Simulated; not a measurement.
# V_O-H2 (+1) in a 72-atom cell of SnO2 (P4_2/mnm), part 2 of 2

Aim: the structure, spin and electronic states of V_O-H2 in SnO2 (P4_2/mnm) with charge +1. The model is a cell of 72 host atoms with 1 O taken out and 2 H put in.

Plane-wave PAW DFT, r2SCAN; relaxation and single points of a defect supercell at fixed charge in a uniform background.

So far: Set-up; Geometry, r2SCAN.

### 2. Geometry, r2SCAN (continued)

Level of this step: plane-wave PAW DFT, r2SCAN; relaxation of all atoms of a defect supercell at fixed charge in a uniform background; PAW set soft_1.

Relaxation path:

```tsv
step	energy less that of the first step (eV)	largest force component (eV/Å)
1	0.0000	6.0082
2	-3.5172	1.5861
3	-4.1776	0.7407
4	-4.2218	0.3264
5	-4.2493	0.1812
6	-4.1986	0.4576
7	-4.2789	0.0493
8	-4.2874	0.0676
9	-4.2915	0.1804
10	-4.2935	0.2900
11	-4.3173	0.1441
12	-4.3306	0.2712
13	-4.3285	0.1781
14	-4.3383	0.0651
15	-4.3395	0.0085
```

Relaxation steps 6, 13 were tried and not accepted.

The atoms that moved most (Å, from the sites as typed, ahead of the random displacement, the mean shift of all atoms taken out):

```tsv
atom	dx	dy	dz	length
H72	0.208	-0.226	-0.476	0.567
H73	-0.192	0.207	0.191	0.341
Sn25	-0.164	0.164	0.004	0.231
Sn67	0.071	-0.070	0.106	0.146
Sn61	0.072	-0.073	-0.099	0.142
O27	-0.089	0.089	0.004	0.126
Sn14	-0.054	0.055	0.022	0.080
Sn8	-0.054	0.053	-0.014	0.077
```

The largest force component ends at 0.0085 eV/Å, within the tolerance of 0.02 eV/Å. The energy fell by 4.34 eV, counted from the randomly displaced start.

The atoms nearest to the centre after the run:

```tsv
atom	distance (Å)
H72	0.477
H73	0.483
Sn61	2.202
Sn67	2.211
Sn25	2.293
O44	2.552
O29	2.855
O28	2.860
O35	2.863
O34	2.865
O64	2.911
O12	2.919
```

Neighbours of the added atoms: H72: H73 0.95, Sn61 1.91, Sn25 2.29 Å; H73: H72 0.95, Sn67 1.90, Sn25 2.29 Å.

### 3. Single point

Defect states can disperse in a cell of this size, so the energy is taken again at a 2×2×2 shifted mesh, on the relaxed structure. This run also reports how far each state near the gap is spread, and the spin density at the nuclei.

The sampling is now a 2×2×2 shifted mesh.

The input, qp1_M1.point/input.yaml:

```yaml
crystal:
  checkpoint: "../qp1_M1.relax.run"
  host: checkpoint
total_charge: 1
basis:
  ecutwfc: 500
  xc_grid: 2
hamiltonian:
  xc: r2scan
  pseudopotentials: { kind: paw, paw: { folder: soft_1 } }
kpoints:
  mp_grid: { grid: [2, 2, 2], shift: [0.5, 0.5, 0.5] }
magnetization:
  spin_polarized: true
  initial_magnetization: 1
  spin_locking: { lock_magnetization: hard }
scf:
  occupations: { method: fermi_dirac, width: 0.01 }
  max_iter: 60
output:
  forces: true
  eigenvalues: true
  charged_corrections:
    epsilon: [4.6, 4.6, 4.91]
    static_epsilon: [13.48, 13.48, 10.42]
    defect_position: [0.402971, 0.597029, 0.5]
  eigenstates: { localisation: true }
  populations: true
  efg: {}
checkpoint:
  read: "../qp1_M1.relax.run"
  write: "../qp1_M1.point.run"
  compress: false
  write_wavefunctions: false
  write_every: 100000
```

On the command line:

```bash
dft run input.yaml --threads 8 --pin off --max-ram 15073MiB --backend cpu --events-out ev --progress --plain --runs-dir out
```

Numbers of over 12 decimals in the logs are rounded to 6 here.

What it wrote:

```text
[...]
crystal.checkpoint: the structure is that of <dir>, a `relax` run, at its step 15: its result, under r2scan at a charge of 1 e; 73 atoms read, 0 with a starting moment; crystal.structure_sha256 for this input is
Sn: output.efg is read without spin–orbit coupling, which moves field gradients at and beside such atoms by some per cent and up to a factor of two; PAW files take it under magnetization.noncollinear and magnetization.spin_orbit
[...]
Crystal: 73 atoms, lattice volume = 869.415 Å³
Basis set: ecut = 500 eV, 22119 PW (Γ), exchange–correlation on 144×144×144 points (8 copies of the dense FFT grid, shifted against one another)
Bands: 383, of which v1, the nominal top of the filled ones, is band 310 counted from 1 (309 counted from 0)
Symmetry: 1 space group operations
[...]
k-points: 4 of 8 (time reversal used)
[...]
Stability of the state it starts from, as read at its close in the collinear treatment: not read, because the mixer in use, unlike msr1, does not test its closes by its own steps (another_mixer); its run was given moments
Starting moments: Σ|m| = 1 μB on 73 of 73 sites; this step starts from the density that it was given
[...]
SCF iter   7: F=-171701.514828 eV  HF=-171701.514828 eV  |F-HF|=4.45e-9  |Δ(HF+E_count)|=   7.09e-8  Δρ=8.15e-7 (↑8.03e-7 ↓8.15e-7)  dr2=1.44e-8  dr2_τ=2.32e-10  dr2_m=4.44e-10  M=1.000 μB ∫|m|=1.112 μB  ethr=1.62e-11  ⟨swp⟩=3.5  Hψ=8578  notcnv=0
SCF 1 converged in 7 iterations: F = -171701.514828 eV  dr2 = 1.44e-8
[...]
this state was not tested for a lower state beside it, because the mixer in use, unlike msr1, does not test its closes by its own steps (another_mixer; see scf.mixing.algorithm and scf.lower_state_search)
SCF converged after 7 iterations
Magnetization: 1.0000 μB (310.0000 up, 309.0000 down)
Absolute magnetization: 1.1213 μB (∫|ρ↑−ρ↓|, with the PAW one-centre terms)
[...]
Per-site moments (μB) at R_I (Å): [(0.000911334, 0.849922), (0.000101459, 0.845995), (0.000124423, 0.849696), [... 70 left out ...]
Free energy (F): -171701.514828 eV
[...]
Internal energy: -171701.514828 eV  (E = F + TS)
E sigma→0 (E₀):  -171701.514828 eV
Fermi energy:    11.019101 (↑ 11.124484, ↓ 10.115162) eV
[...]
--- Forces (eV/Å), atoms counted from 1 ---
  atom   1  Sn    -0.00053710    -0.00083357    -0.00391136
  atom   2  Sn    -0.00098352     0.00159037     0.00061496
  [... 22 atoms left out ...]
  atom  25  Sn     0.00404833    -0.00437417     0.00104922
  [... 2 atoms left out ...]
  atom  28  O      0.00152830    -0.00089762    -0.00433401
  atom  29  O      0.00235462     0.00316840    -0.00012137
  [... 4 atoms left out ...]
  atom  34  O     -0.00422775     0.00129537     0.00092550
  atom  35  O     -0.00209305    -0.00150260     0.00424655
  [... 8 atoms left out ...]
  atom  44  O      0.00087156    -0.00177262    -0.00476947
  [... 16 atoms left out ...]
  atom  61  Sn     0.00086518     0.00319401    -0.00696260
  [... 5 atoms left out ...]
  atom  67  Sn     0.00126054    -0.00574943     0.00523461
  [... 4 atoms left out ...]
  atom  72  H      0.01006676     0.00968726     0.00218533
  atom  73  H     -0.01217568    -0.00540027    -0.00136371
  max |Σ_I F_I| component: 1.30e-3 eV/Å
--- PAW observables at the nuclei: V_zz in 10²¹ V/m², potentials from the cell's mean, atoms counted from 1 ---
  [... 48 lines on atoms farther from the defect left out ...]
  atom  25  Sn V_zz =    -8.430799   η = 0.8008   by run symmetry: allowed
            electrostatic potential = -8174.562257 V   contact ρ = 1310758.114481 e/Å³   contact ρ_s (e/Å³): all electrons +0.065143, valence +0.068581
  [... 4 lines on atoms farther from the defect left out ...]
  atom  28  O  V_zz =   -10.260458   η = 0.2700   by run symmetry: allowed
[...]
atom  29  O  V_zz =   -10.267967   η = 0.2704   by run symmetry: allowed
[...]
atom  34  O  V_zz =   -10.265440   η = 0.2715   by run symmetry: allowed
[...]
atom  35  O  V_zz =   -10.258923   η = 0.2712   by run symmetry: allowed
[...]
atom  44  O  V_zz =   -11.365250   η = 0.1716   by run symmetry: allowed
[...]
atom  61  Sn V_zz =    -3.962459   η = 0.4940   by run symmetry: allowed
[...]
atom  67  Sn V_zz =    -4.125599   η = 0.4571   by run symmetry: allowed
[...]
atom  72  H  V_zz =    +0.918949   η = 0.7766   by run symmetry: allowed
[...]
atom  73  H  V_zz =    +0.926238   η = 0.7573   by run symmetry: allowed
[...]
F Makov-Payne    = n/a  (the rows are of the electrons' constant alone; dft place-levels tells what screens the charge)
[...]
--- Band table (eV; the first three rows and the last of 8) ---
[...]
[... further k-points left out ...]
--- Löwdin populations: 73 sites ---
  site symbol       q [e]    m [muB]
     0     Sn     12.1371     0.0020
     1     Sn     12.1294     0.0004
  [... 22 atoms left out ...]
    24     Sn     12.1566     0.0020
  [... 2 atoms left out ...]
    27      O      6.8477     0.0062
    28      O      6.8478     0.0057
  [... 4 atoms left out ...]
    33      O      6.8478     0.0056
    34      O      6.8477     0.0059
  [... 8 atoms left out ...]
    43      O      6.8404     0.0434
  [... 16 atoms left out ...]
    60     Sn     12.2683     0.1431
  [... 5 atoms left out ...]
    66     Sn     12.2704     0.1461
  [... 4 atoms left out ...]
    71      H      1.0683     0.1759
    72      H      1.0682     0.1740
  spilling = 0.005013 (of n_electrons = 619.000000)
```

Wall time 3.1 min (8 threads of Arm Neoverse V2, shared host); peak memory 11 GiB.

Under r2SCAN at a 2×2×2 shifted mesh the largest force component on this structure is 0.01 eV/Å.

States next to the filling edge at the first k-point, on the run's own zero (eigenstates.tsv). The participation number counts the atoms that a state is spread over, of 73; bands count from 0.

```tsv
spin	band	energy (eV)	occupation	participation	largest share on	share
down	303	8.267	1.00	35.2	O10	0.05
down	304	8.308	1.00	32.4	O65	0.07
down	305	8.376	1.00	29.9	O3	0.07
down	306	8.384	1.00	29.1	O24	0.06
down	307	8.404	1.00	31.8	O15	0.05
down	308	8.705	1.00	43.8	O3	0.03
down	309	11.552	0.00	16.6	H73	0.14
down	310	11.953	0.00	47.8	H73	0.07
down	311	12.504	0.00	24.1	Sn25	0.13
down	312	13.400	0.00	68.0	Sn61	0.02
down	313	13.622	0.00	67.9	Sn2	0.03
up	304	8.302	1.00	30.6	O65	0.07
up	305	8.366	1.00	29.4	O3	0.07
up	306	8.378	1.00	28.7	O24	0.06
up	307	8.394	1.00	31.8	O15	0.06
up	308	8.695	1.00	43.6	O3	0.03
up	309	10.512	1.00	8.8	H73	0.21
up	310	11.840	0.00	70.3	Sn7	0.02
up	311	12.386	0.00	22.7	Sn25	0.13
up	312	13.370	0.00	68.3	Sn20	0.02
up	313	13.593	0.00	68.2	Sn2	0.02
up	314	13.759	0.00	62.8	Sn25	0.04
```

Under r2SCAN at the first k-point of a 2×2×2 shifted mesh, the highest filled state is spin up, spread over 9 of 73 atoms, and the lowest empty one, 1.04 eV above it, is spin down, spread over 17 of 73 atoms.

Löwdin populations of the atoms near the centre, and their excess over far atoms of the same element, which can also hold differences between inequivalent host sites (the log counts sites from 0):

```tsv
atom	distance from the centre (Å)	electrons	excess
H72	0.48	1.068	-
H73	0.48	1.068	-
Sn61	2.20	12.268	0.137
Sn67	2.21	12.270	0.139
Sn25	2.29	12.157	0.025
O44	2.55	6.840	-0.018
O29	2.86	6.848	-0.010
O28	2.86	6.848	-0.011
```

The largest moments in the atoms' spheres: H72 0.05, H73 0.05, O33 0.04, O22 0.04, O44 0.04, O70 0.03 μB.

Isotropic hyperfine couplings from the contact spin densities (Fermi contact term with core polarisation, no dipolar part), the largest:

```tsv
atom	isotope	distance from the centre (Å)	contact spin density (e/Å³)	A (MHz)
Sn67	119Sn	2.21	13.3	-3311.9
Sn61	119Sn	2.20	13.0	-3227.9
H72	1H	0.48	0.452	299.7
H73	1H	0.48	0.446	295.5
Sn55	119Sn	4.96	0.774	-192.2
Sn66	119Sn	4.83	0.435	-108.2
Sn1	119Sn	4.83	0.426	-105.9
Sn13	119Sn	4.84	0.419	-104.0
Sn54	119Sn	4.82	0.408	-101.4
Sn20	119Sn	6.21	0.178	-44.1
```

From the caveats of place-levels on the r2SCAN run of this state at a 2×2×2 shifted mesh, each cut to its opening words:

- charge +1 (1 μB): its displacements don't fall off away from the defect: farther atoms stand 0.041 Å off the host's places
- charge +1 (1 μB): flagged: stability check not made

### 4. Results

```yaml
charge: +1
total_moment: 1.00 μB, locked in the input
energy_gained_in_the_first_finished_relaxation_of_this_state_as_set_up: 4.34 eV, from the start as set up
largest_displacement_from_the_places_given_at_the_start: 0.57 Å
atoms_nearest_to_the_centre: H 0.48, H 0.48, Sn 2.20, Sn 2.21, Sn 2.29, O 2.55 Å
correction_by_place_levels_image_charge_and_alignment_r2scan: 0.11 eV
highest_filled_state_at_the_first_k_point: spin up, spread over 9 of 73 atoms
lowest_empty_state_at_the_first_k_point: 1.04 eV above it, spin down, spread over 17 of 73 atoms
largest_contact_hyperfine_coupling: -3312 MHz (119Sn, Sn67)
```

**Reading.** At charge +1 the cell relaxes by 4.34 eV from its start (a figure that depends in part on that start) in its first finished relaxation; after the last one (r2SCAN) atoms stand up to 0.57 Å from the places given at the start; at the first k-point the highest filled state is spread over 9 of 73 atoms and the lowest empty one lies 1.04 eV above it. place-levels (r2SCAN) holds charge +1 at 1 μB, and puts (+1/0) at 1.31 eV above the valence top, with a gap of 1.80 eV. The energy fell by 4.340 eV from the randomly displaced start; against the sites as typed, H72 ends farthest off, by 0.57 Å, once the mean shift is taken out. Against a neutral run at the same places, place-levels reads the difference in charge as narrow (1.66 Å where it is widest against the cell, wide from 1.66 Å); the carrier so read can be that of either run. What this leaves open: r2SCAN makes the gap too small and tends to spread out bound carriers; spin–orbit coupling, which can matter with heavy atoms, is left out.

[Logs are printed without paths, hosts, clocks, repeated set-up lines and the standing remarks that a program may print on its own settings, such as how far it seeks lower states.]

[Hosts, paths, dates, database ids (printed as entryN), source tags and the programs' standing remarks are cut or masked in the printed files.]

[A defect's name tells the site on which it was built; relaxed atoms can leave that site.]

[For some hosts the program warned that the k-mesh of the response run may be too coarse for force constants and the static dielectric constant; such warnings are not shown here.]
